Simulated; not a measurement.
## C_N in Si3N4 (P6_3/m), charge +1

Aim: the structure, spin and electronic states of C_N in Si3N4 (P6_3/m) with charge +1. The model is a cell of 126 host atoms with 1 N taken out and 1 C put in.

Main program and level: unnamed code; plane-wave PAW DFT, PBEsol; relaxation and single points of a defect supercell at fixed charge in a uniform background.

### Step 1. The structure

The cell holds 126 atoms: 54 Si, 71 N and 1 C. Its edges and angles: a = 13.206 Å, b = 13.206 Å, c = 8.731 Å, α = 90.0°, β = 90.0°, γ = 120.0°. It derives from Si3N4 (space group P6_3/m). Nearest the centre at fractional (0.576, 0.453, 0.583): C83 at 0.00 Å, Si101 at 1.74 Å, Si59 at 1.74 Å, Si56 at 1.74 Å, N62 at 2.78 Å, N123 at 2.82 Å, N81 at 2.82 Å, N116 at 2.82 Å. The cell carries charge +1.

Known beforehand: the electronic dielectric constant, (4.29, 4.29, 4.37), and the static one, (8.29, 8.29, 8.25), from a response run on this crystal (DFPT, PBEsol) at that run's own cell.

The cell's shortest repeat is 8.7 Å.

### Step 2. Relaxation, PBEsol

Random displacements of about 0.05 Å break the site symmetry at the start, so that the relaxation can reach a distorted minimum if there is one. Forces are taken at one point at (¼, ¼, ¼). The cell holds 1 electron fewer than the neutral one, with a uniform background that keeps it neutral on the whole.

File qp1.relax/input.yaml:

```yaml
crystal:
  lattice:
    - [11.43668588, 6.60297367, 0.0]
    - [-11.43668588, 6.60297367, 0.0]
    - [0.0, 0.0, 8.73076733]
  atoms:
    - { symbol: Si, position: [0.01950046, 0.80655545, 0.25] }
    - { symbol: Si, position: [0.3528338, 0.47322211, 0.25] }
    - { symbol: Si, position: [0.68616713, 0.13988878, 0.25] }
    - { symbol: Si, position: [0.21294502, 0.01950046, 0.08333333] }
    - { symbol: Si, position: [0.54627835, 0.68616713, 0.08333333] }
    - { symbol: Si, position: [0.87961168, 0.3528338, 0.08333333] }
    - { symbol: Si, position: [0.13988878, 0.45372165, 0.08333333] }
    - { symbol: Si, position: [0.47322211, 0.12038832, 0.08333333] }
    - { symbol: Si, position: [0.80655545, 0.78705498, 0.08333333] }
    - { symbol: Si, position: [0.19344455, 0.21294502, 0.25] }
    - { symbol: Si, position: [0.52677789, 0.87961168, 0.25] }
    - { symbol: Si, position: [0.86011122, 0.54627835, 0.25] }
    - { symbol: Si, position: [0.12038832, 0.6471662, 0.25] }
    - { symbol: Si, position: [0.45372165, 0.31383287, 0.25] }
    - { symbol: Si, position: [0.78705498, 0.98049954, 0.25] }
    - { symbol: Si, position: [0.31383287, 0.86011122, 0.08333333] }
    - { symbol: Si, position: [0.6471662, 0.52677789, 0.08333333] }
    - { symbol: Si, position: [0.98049954, 0.19344455, 0.08333333] }
    - { symbol: "N", position: [0.0, 0.66666667, 0.25] }
    - { symbol: "N", position: [0.33333333, 0.33333333, 0.25] }
    - { symbol: "N", position: [0.66666667, 0.0, 0.25] }
    - { symbol: "N", position: [0.0, 0.33333333, 0.08333333] }
    - { symbol: "N", position: [0.33333333, 0.0, 0.08333333] }
    - { symbol: "N", position: [0.66666667, 0.66666667, 0.08333333] }
    - { symbol: "N", position: [0.21345843, 0.45653274, 0.25] }
    - { symbol: "N", position: [0.54679176, 0.12319941, 0.25] }
    - { symbol: "N", position: [0.8801251, 0.78986608, 0.25] }
    - { symbol: "N", position: [0.09025902, 0.8801251, 0.08333333] }
    - { symbol: "N", position: [0.42359235, 0.54679176, 0.08333333] }
    - { symbol: "N", position: [0.75692569, 0.21345843, 0.08333333] }
    - { symbol: "N", position: [0.12319941, 0.57640765, 0.08333333] }
    - { symbol: "N", position: [0.45653274, 0.24307431, 0.08333333] }
    - { symbol: "N", position: [0.78986608, 0.90974098, 0.08333333] }
    - { symbol: "N", position: [0.21013392, 0.09025902, 0.25] }
    - { symbol: "N", position: [0.54346726, 0.75692569, 0.25] }
    - { symbol: "N", position: [0.87680059, 0.42359235, 0.25] }
    - { symbol: "N", position: [0.1198749, 0.21013392, 0.08333333] }
    - { symbol: "N", position: [0.45320824, 0.87680059, 0.08333333] }
    - { symbol: "N", position: [0.78654157, 0.54346726, 0.08333333] }
    - { symbol: "N", position: [0.24307431, 0.78654157, 0.25] }
    - { symbol: "N", position: [0.57640765, 0.45320824, 0.25] }
    - { symbol: "N", position: [0.90974098, 0.1198749, 0.25] }
    - { symbol: Si, position: [0.01950046, 0.80655545, 0.58333333] }
    - { symbol: Si, position: [0.3528338, 0.47322211, 0.58333333] }
    - { symbol: Si, position: [0.68616713, 0.13988878, 0.58333333] }
    - { symbol: Si, position: [0.21294502, 0.01950046, 0.41666667] }
    - { symbol: Si, position: [0.54627835, 0.68616713, 0.41666667] }
    - { symbol: Si, position: [0.87961168, 0.3528338, 0.41666667] }
    - { symbol: Si, position: [0.13988878, 0.45372165, 0.41666667] }
    - { symbol: Si, position: [0.47322211, 0.12038832, 0.41666667] }
    - { symbol: Si, position: [0.80655545, 0.78705498, 0.41666667] }
    - { symbol: Si, position: [0.19344455, 0.21294502, 0.58333333] }
    - { symbol: Si, position: [0.52677789, 0.87961168, 0.58333333] }
    - { symbol: Si, position: [0.86011122, 0.54627835, 0.58333333] }
    - { symbol: Si, position: [0.12038832, 0.6471662, 0.58333333] }
    - { symbol: Si, position: [0.45372165, 0.31383287, 0.58333333] }
    - { symbol: Si, position: [0.78705498, 0.98049954, 0.58333333] }
    - { symbol: Si, position: [0.31383287, 0.86011122, 0.41666667] }
    - { symbol: Si, position: [0.6471662, 0.52677789, 0.41666667] }
    - { symbol: Si, position: [0.98049954, 0.19344455, 0.41666667] }
    - { symbol: "N", position: [0.0, 0.66666667, 0.58333333] }
    - { symbol: "N", position: [0.33333333, 0.33333333, 0.58333333] }
    - { symbol: "N", position: [0.66666667, 0.0, 0.58333333] }
    - { symbol: "N", position: [0.0, 0.33333333, 0.41666667] }
    - { symbol: "N", position: [0.33333333, 0.0, 0.41666667] }
    - { symbol: "N", position: [0.66666667, 0.66666667, 0.41666667] }
    - { symbol: "N", position: [0.21345843, 0.45653274, 0.58333333] }
    - { symbol: "N", position: [0.54679176, 0.12319941, 0.58333333] }
    - { symbol: "N", position: [0.8801251, 0.78986608, 0.58333333] }
    - { symbol: "N", position: [0.09025902, 0.8801251, 0.41666667] }
    - { symbol: "N", position: [0.42359235, 0.54679176, 0.41666667] }
    - { symbol: "N", position: [0.75692569, 0.21345843, 0.41666667] }
    - { symbol: "N", position: [0.12319941, 0.57640765, 0.41666667] }
    - { symbol: "N", position: [0.45653274, 0.24307431, 0.41666667] }
    - { symbol: "N", position: [0.78986608, 0.90974098, 0.41666667] }
    - { symbol: "N", position: [0.21013392, 0.09025902, 0.58333333] }
    - { symbol: "N", position: [0.54346726, 0.75692569, 0.58333333] }
    - { symbol: "N", position: [0.87680059, 0.42359235, 0.58333333] }
    - { symbol: "N", position: [0.1198749, 0.21013392, 0.41666667] }
    - { symbol: "N", position: [0.45320824, 0.87680059, 0.41666667] }
    - { symbol: "N", position: [0.78654157, 0.54346726, 0.41666667] }
    - { symbol: "N", position: [0.24307431, 0.78654157, 0.58333333] }
    - { symbol: C, position: [0.57640765, 0.45320824, 0.58333333] }
    - { symbol: "N", position: [0.90974098, 0.1198749, 0.58333333] }
    - { symbol: Si, position: [0.01950046, 0.80655545, 0.91666667] }
    - { symbol: Si, position: [0.3528338, 0.47322211, 0.91666667] }
    - { symbol: Si, position: [0.68616713, 0.13988878, 0.91666667] }
    - { symbol: Si, position: [0.21294502, 0.01950046, 0.75] }
    - { symbol: Si, position: [0.54627835, 0.68616713, 0.75] }
    - { symbol: Si, position: [0.87961168, 0.3528338, 0.75] }
    - { symbol: Si, position: [0.13988878, 0.45372165, 0.75] }
    - { symbol: Si, position: [0.47322211, 0.12038832, 0.75] }
    - { symbol: Si, position: [0.80655545, 0.78705498, 0.75] }
    - { symbol: Si, position: [0.19344455, 0.21294502, 0.91666667] }
    - { symbol: Si, position: [0.52677789, 0.87961168, 0.91666667] }
    - { symbol: Si, position: [0.86011122, 0.54627835, 0.91666667] }
    - { symbol: Si, position: [0.12038832, 0.6471662, 0.91666667] }
    - { symbol: Si, position: [0.45372165, 0.31383287, 0.91666667] }
    - { symbol: Si, position: [0.78705498, 0.98049954, 0.91666667] }
    - { symbol: Si, position: [0.31383287, 0.86011122, 0.75] }
    - { symbol: Si, position: [0.6471662, 0.52677789, 0.75] }
    - { symbol: Si, position: [0.98049954, 0.19344455, 0.75] }
    - { symbol: "N", position: [0.0, 0.66666667, 0.91666667] }
    - { symbol: "N", position: [0.33333333, 0.33333333, 0.91666667] }
    - { symbol: "N", position: [0.66666667, 0.0, 0.91666667] }
    - { symbol: "N", position: [0.0, 0.33333333, 0.75] }
    - { symbol: "N", position: [0.33333333, 0.0, 0.75] }
    - { symbol: "N", position: [0.66666667, 0.66666667, 0.75] }
    - { symbol: "N", position: [0.21345843, 0.45653274, 0.91666667] }
    - { symbol: "N", position: [0.54679176, 0.12319941, 0.91666667] }
    - { symbol: "N", position: [0.8801251, 0.78986608, 0.91666667] }
    - { symbol: "N", position: [0.09025902, 0.8801251, 0.75] }
    - { symbol: "N", position: [0.42359235, 0.54679176, 0.75] }
    - { symbol: "N", position: [0.75692569, 0.21345843, 0.75] }
    - { symbol: "N", position: [0.12319941, 0.57640765, 0.75] }
    - { symbol: "N", position: [0.45653274, 0.24307431, 0.75] }
    - { symbol: "N", position: [0.78986608, 0.90974098, 0.75] }
    - { symbol: "N", position: [0.21013392, 0.09025902, 0.91666667] }
    - { symbol: "N", position: [0.54346726, 0.75692569, 0.91666667] }
    - { symbol: "N", position: [0.87680059, 0.42359235, 0.91666667] }
    - { symbol: "N", position: [0.1198749, 0.21013392, 0.75] }
    - { symbol: "N", position: [0.45320824, 0.87680059, 0.75] }
    - { symbol: "N", position: [0.78654157, 0.54346726, 0.75] }
    - { symbol: "N", position: [0.24307431, 0.78654157, 0.91666667] }
    - { symbol: "N", position: [0.57640765, 0.45320824, 0.91666667] }
    - { symbol: "N", position: [0.90974098, 0.1198749, 0.91666667] }
  host:
    repeats: [1, 1, 3]
    atoms:
      - { symbol: Si, position: [0.01950046, 0.80655545, 0.75] }
      - { symbol: Si, position: [0.3528338, 0.47322211, 0.75] }
      # ... 40 more atoms of the perfect host
total_charge: 1
basis:
  ecutwfc: 420
  xc_grid: 2
hamiltonian:
  xc: pbesol
  pseudopotentials: { kind: paw, paw: { folder: soft_1 }, xc_functional: pbe }
kpoints:
  mp_grid: { grid: [1, 1, 1], shift: [0.25, 0.25, 0.25] }
scf:
  occupations: { method: fixed }
  max_iter: 60
output:
  forces: true
  charged_corrections:
    epsilon: [4.29, 4.29, 4.37]
    static_epsilon: [8.29, 8.29, 8.25]
    defect_position: [0.576408, 0.453208, 0.583333]
relax:
  f_tol: 0.02
  max_steps: 80
  random_displacement: { amplitude: 0.05, seed: 4630 }
checkpoint:
  write: "../qp1.relax.run"
  compress: false
  write_wavefunctions: true
  write_every: 100000
```

Started as:

```bash
$ dft run input.yaml --threads 8 --pin off --max-ram 22609MiB --backend cpu --events-out ev --progress --plain --runs-dir out
```

Numbers of over 12 decimals in the logs are rounded to 6 here.

Output:

```text
[... repeated set-up lines and file paths are left out, and long positions are rounded to six places ...]
Engine: dft, aarch64-unknown-linux-gnu
Pseudopotentials: kind: paw
Pseudopotential: Si, paw, valence charge 4, recommended cutoff 420 eV (normal), soft_1/Si.paw
Pseudopotential: N, paw, valence charge 5, recommended cutoff 420 eV (normal), soft_1/N.paw
Pseudopotential: C, paw, valence charge 4, recommended cutoff 420 eV (normal), soft_1/C.paw
Functional definition: PBEsol
  exchange = pbesol_x
  correlation = pbesol_c
Crystal: 126 atoms, lattice volume = 1318.628 Å³
Basis set: ecut = 420 eV, 25805 PW (Γ), exchange–correlation on 180×180×120 points (8 copies of the dense FFT grid, shifted against one another)
Bands: 413, of which v1, the nominal top of the filled ones, is band 287 counted from 1 (286 counted from 0)
Symmetry: 1 space group operations
k-points: 1
Non-local potential: Si, projectors of the file, l = 0: 2, l = 1: 2, l = 2: 1
Non-local potential: N, projectors of the file, l = 0: 2, l = 1: 2, l = 2: 1
Non-local potential: C, projectors of the file, l = 0: 2, l = 1: 2, l = 2: 1
PAW form: soft (Blöchl's): semilocal exchange-correlation on the pseudo side does not see the compensation charge
PAW frozen core: Si, regenerated for the run's functional, and the local potential with it (the file was generated under x = pbe(κ = 0.804, μ = 0.219515), c = pbe(β = 0.066725))
PAW frozen core: N, regenerated for the run's functional, and the local potential with it (the file was generated under x = pbe(κ = 0.804, μ = 0.219515), c = pbe(β = 0.066725))
PAW frozen core: C, regenerated for the run's functional, and the local potential with it (the file was generated under x = pbe(κ = 0.804, μ = 0.219515), c = pbe(β = 0.066725))
PAW one-centre angular grid: Si, 110 points (default); XC on 64 Gauss nodes
PAW one-centre angular grid: N, 110 points (default); XC on 64 Gauss nodes
PAW one-centre angular grid: C, 110 points (default); XC on 64 Gauss nodes
Initial density: superposition of atomic densities (chi_scale 0.1, normalization cell, long waves kept (reshape's long-wave potential 0.17 eV rms))
Initial wavefunctions: pseudopotential atomic-orbital guess
Functional: x = pbesol(κ = 0.804, μ = 0.123457), c = pbesol(β = 0.046)
SCF iter   1: F=—  HF=-60930.499570 eV  |F-HF|=—  |Δ(HF+E_count)|=         —  Δρ=1.49e-1  dr2=3.17e2  ethr=3.10e-3  ⟨swp⟩=6.0  Hψ=1639  notcnv=0  defer=123
preconditioner: auto → Resta (q_TF=auto, 2.375 Å⁻¹)  ε∞=3.6  [insulator: Δε(μ)=0.052 eV  Ē_g=15.332 eV  n_scr=282 (ndim 8)  ℏωp=24.5 eV  f_vac=0.010  ε∞_Penn≈3.6]
SCF iter   2: F=—  HF=-60836.467069 eV  |F-HF|=—  |Δ(HF+E_count)|=    9.40e1  Δρ=5.08e-2  dr2=2.44e1  ethr=3.10e-3  ⟨swp⟩=4.0  Hψ=935  notcnv=0  defer=122
SCF iter   3: F=—  HF=-60833.235348 eV  |F-HF|=—  |Δ(HF+E_count)|=    3.23e0  Δρ=2.96e-2  dr2=1.44e1  ethr=3.10e-3  ⟨swp⟩=3.0  Hψ=644  notcnv=0  defer=122
SCF iter   4: F=—  HF=-60832.407571 eV  |F-HF|=—  |Δ(HF+E_count)|=   8.28e-1  Δρ=1.77e-2  dr2=7.27e0  ethr=2.51e-3  ⟨swp⟩=3.0  Hψ=936  notcnv=0  defer=124
SCF iter   5: F=—  HF=-60831.693275 eV  |F-HF|=—  |Δ(HF+E_count)|=   7.14e-1  Δρ=1.01e-2  dr2=2.91e0  ethr=1.27e-3  ⟨swp⟩=2.0  Hψ=508  notcnv=0  defer=124
SCF iter   6: F=—  HF=-60831.374538 eV  |F-HF|=—  |Δ(HF+E_count)|=   3.19e-1  Δρ=3.11e-3  dr2=3.07e-1  ethr=5.07e-4  ⟨swp⟩=4.0  Hψ=511  notcnv=0  defer=124
SCF iter   7: F=—  HF=-60831.393291 eV  |F-HF|=—  |Δ(HF+E_count)|=   1.88e-2  Δρ=3.97e-3  dr2=5.12e-1  ethr=5.34e-5  ⟨swp⟩=5.0  Hψ=548  notcnv=0  defer=124
SCF iter   8: F=—  HF=-60831.362712 eV  |F-HF|=—  |Δ(HF+E_count)|=   3.06e-2  Δρ=1.38e-3  dr2=5.25e-2  ethr=5.34e-5  ⟨swp⟩=4.0  Hψ=295  notcnv=0  defer=124
SCF iter   9: F=—  HF=-60831.360973 eV  |F-HF|=—  |Δ(HF+E_count)|=   1.74e-3  Δρ=1.69e-3  dr2=1.11e-1  ethr=9.15e-6  ⟨swp⟩=5.0  Hψ=525  notcnv=0  defer=124
SCF iter  10: F=—  HF=-60831.356111 eV  |F-HF|=—  |Δ(HF+E_count)|=   4.86e-3  Δρ=3.32e-4  dr2=2.03e-3  ethr=9.15e-6  ⟨swp⟩=4.0  Hψ=295  notcnv=0  defer=124
SCF iter  11: F=—  HF=-60831.355386 eV  |F-HF|=—  |Δ(HF+E_count)|=   7.25e-4  Δρ=1.44e-4  dr2=5.02e-4  ethr=3.53e-7  ⟨swp⟩=2.0  Hψ=537  notcnv=0  defer=124
SCF iter  12: F=—  HF=-60831.355576 eV  |F-HF|=—  |Δ(HF+E_count)|=   1.90e-4  Δρ=6.52e-5  dr2=9.36e-5  ethr=8.74e-8  ⟨swp⟩=2.0  Hψ=504  notcnv=0  defer=124
SCF iter  13: F=—  HF=-60831.355640 eV  |F-HF|=—  |Δ(HF+E_count)|=   6.39e-5  Δρ=5.10e-5  dr2=9.30e-5  ethr=1.63e-8  ⟨swp⟩=2.0  Hψ=507  notcnv=0  defer=124
SCF iter  14: F=-60831.355646 eV  HF=-60831.355647 eV  |F-HF|=9.98e-7  |Δ(HF+E_count)|=   7.18e-6  Δρ=1.38e-5  dr2=5.03e-6  ethr=1.74e-9  ⟨swp⟩=3.0  Hψ=1241  notcnv=0
SCF 1 converged in 14 iterations: F = -60831.355646 eV  dr2 = 5.03e-6
  greatest PAW one-centre occupation: 0.796 electrons in one spin orbital (limit 2), on the N atom at site 61 (counted from 0), in its partial waves of l = 0
relax step   1: F+E_penalty+E_count = -60831.35564609 eV  Δ(F+E_penalty+E_count) = +0.000e0 eV  max|allowed force component| = 3.647e0 eV/Å  Δτ_max = 0.0000 Å  (14 SCF iters, dr2 threshold 1.00e-5 eV, accepted)
[...]
relax step   2: F+E_penalty+E_count = -60834.72508417 eV  Δ(F+E_penalty+E_count) = -3.369e0 eV  max|allowed force component| = 2.078e0 eV/Å  Δτ_max = 0.0549 Å  (10 SCF iters, dr2 threshold 1.00e-4 eV, accepted)
relax step   3: F+E_penalty+E_count = -60836.71585981 eV  Δ(F+E_penalty+E_count) = -1.991e0 eV  max|allowed force component| = 1.833e-1 eV/Å  Δτ_max = 0.0750 Å  (8 SCF iters, dr2 threshold 1.00e-4 eV, accepted)
relax step   4: F+E_penalty+E_count = -60836.73746336 eV  Δ(F+E_penalty+E_count) = -2.160e-2 eV  max|allowed force component| = 1.669e-1 eV/Å  Δτ_max = 0.0283 Å  (7 SCF iters, dr2 threshold 2.10e-6 eV, accepted)
relax step   5: F+E_penalty+E_count = -60836.74140092 eV  Δ(F+E_penalty+E_count) = -3.938e-3 eV  max|allowed force component| = 5.064e-2 eV/Å  Δτ_max = 0.0285 Å  (7 SCF iters, dr2 threshold 1.74e-6 eV, accepted)
[...]
relax step   6: F+E_penalty+E_count = -60836.74222624 eV  Δ(F+E_penalty+E_count) = -8.253e-4 eV  max|allowed force component| = 1.789e-2 eV/Å  Δτ_max = 0.0047 Å  (7 SCF iters, accepted)
NSCF: frozen V_eff on 1 k-points
the band table was solved once a step of the walk had ended and its energy, with any forces and stress, was formed, with the checks that follow a solve (2246 applications of the Hamiltonian). They found nothing against the state; [...]
SCF converged after 7 iterations
Free energy (F): -60836.742226 eV
Harris-Foulkes:  -60836.742226 eV  (|F-HF|=1.24e-8)
Internal energy: -60836.742226 eV  (E = F + TS)
E sigma→0 (E₀):  -60836.742226 eV
Fermi energy:    7.875159 eV
--- Per-component energies (eV) ---
  E_band       = 475.626259
  E_kinetic    = 11890.987158
  E_local      = -18171.937123  (includes V_loc(G=0)·N_el)
  E_nonlocal   = 3660.990679
  E_hartree    = 6390.158017
  E_xc         = -7351.416481
  E_vxc        = -8100.894258  (∫ρ·V_xc dr)
  E_paw        = -35766.445651  (= ΣΔE_a)
  E_vpaw       = -1583.895511  (= ΣTr[D̂ρ^β])
  E_aug_tail   = 0.063662  (compensation charges beyond the density's cutoff)
  E_ewald      = -21492.862882
  E_core_change = 3.720394  (= ΣΔE_core)
  E_smearing   = -0.000000  (= −TS)
  E_closure    = -0.000000  (closes the sum)
  E_deformation_potential = 16.287727  (in the stress; not in F)
  Σ components = -60836.742226   (vs F -60836.742226, Δ=0.00e0)
--- Forces (eV/Å), atoms counted from 1 ---
  atom   1  Si     0.00278899     0.00212487     0.00033793
  atom   2  Si     0.00123476    -0.00227058     0.00740103
  [... 53 atoms left out ...]
  atom  56  Si    -0.01789426    -0.00504529    -0.00141823
  [... 2 atoms left out ...]
  atom  59  Si     0.00059075    -0.00294743     0.00230354
  [... 2 atoms left out ...]
  atom  62  N      0.00946708     0.00291651    -0.00159953
  [... 11 atoms left out ...]
  atom  74  N      0.00414503     0.00076651    -0.00359542
  [... 6 atoms left out ...]
  atom  81  N      0.00321944     0.00202181     0.00344336
  [... 1 atom left out ...]
  atom  83  C      0.00047136    -0.00213427     0.00030509
  [... 17 atoms left out ...]
  atom 101  Si    -0.00057411    -0.00064136    -0.00160592
  [... 6 atoms left out ...]
  atom 108  N     -0.00077224    -0.00457829    -0.00036191
  [... 7 atoms left out ...]
  atom 116  N      0.00520952     0.00011157     0.00502034
  [... 6 atoms left out ...]
  atom 123  N      0.00316343     0.00266845    -0.00592818
  [... 3 atoms left out ...]
  max |Σ_I F_I| component: 2.43e-5 eV/Å
--- Charged-cell corrections in eV (Makov–Payne, q = +1.000 e, ε = [8.290, 8.290, 8.250]) ---
  F (periodic)     = -60836.742226  (uncorrected; the corrections below are reported, never added to it)
  E_corr1          = +0.218289  (monopole, q²α_M/2ε̄L, of the cell on which ε is isotropic)
  F Makov-Payne    = -60836.523937  (F + E_corr1; no measured alignment; for a localised charge, not one spread in a band: unchecked)
  no potential alignment in this run, which stands beside a crystal: run the host's input off dft write-host-input, and read the two finished runs by dft place-levels (neither reads a slab, a wire or a sheet, whose cell leaves a vacuum)
--- Band table (eV) ---
  k-point 0: bands = ["-9.8296", "-9.6706", "-9.6409", "-9.2021", [... 405 left out ...] "17.1360", "17.1719", "17.1892", "17.2097"]
--- Relaxed structure (6 steps of the walk, 6 accepted, 0 SCFs on fresh bases) ---
  F+E_penalty+E_count = -60836.74222624 eV   max|allowed force component| = 1.789e-2 eV/Å
  atoms:
    - { symbol: Si, position: [0.020044, 0.806819, 0.249796] }
    - { symbol: Si, position: [0.353150, 0.472280, 0.249350] }
    [... 53 atoms left out ...]
    - { symbol: Si, position: [0.444696, 0.307685, 0.583344] }
    [... 2 atoms left out ...]
    - { symbol: Si, position: [0.649484, 0.530076, 0.409841] }
    [... 2 atoms left out ...]
    - { symbol: N, position: [0.327550, 0.330342, 0.583363] }
    [... 11 atoms left out ...]
    - { symbol: N, position: [0.455450, 0.241612, 0.416199] }
    [... 6 atoms left out ...]
    - { symbol: N, position: [0.787459, 0.543914, 0.415781] }
    [... 1 atom left out ...]
    - { symbol: C, position: [0.572950, 0.454799, 0.583276] }
    [... 17 atoms left out ...]
    - { symbol: Si, position: [0.649363, 0.530008, 0.756732] }
    [... 6 atoms left out ...]
    - { symbol: N, position: [0.667797, 0.669162, 0.754506] }
    [... 7 atoms left out ...]
    - { symbol: N, position: [0.455399, 0.241566, 0.750420] }
    [... 6 atoms left out ...]
    - { symbol: N, position: [0.787428, 0.543987, 0.750827] }
    [... 3 atoms left out ...]
```

The job ended after 1.9 min (8 threads of Arm Neoverse V2, shared host; peak memory 3.1 GiB).

[end of part 1 of 2]

[Logs are printed without paths, hosts, clocks, repeated set-up lines and the standing remarks that a program may print on its own settings, such as how far it seeks lower states.]

[Hosts, paths, dates, database ids (printed as entryN), source tags and the programs' standing remarks are cut or masked in the printed files.]

[A defect's name tells the site on which it was built; relaxed atoms can leave that site.]

[For some hosts the program warned that the k-mesh of the response run may be too coarse for force constants and the static dielectric constant; such warnings are not shown here.]
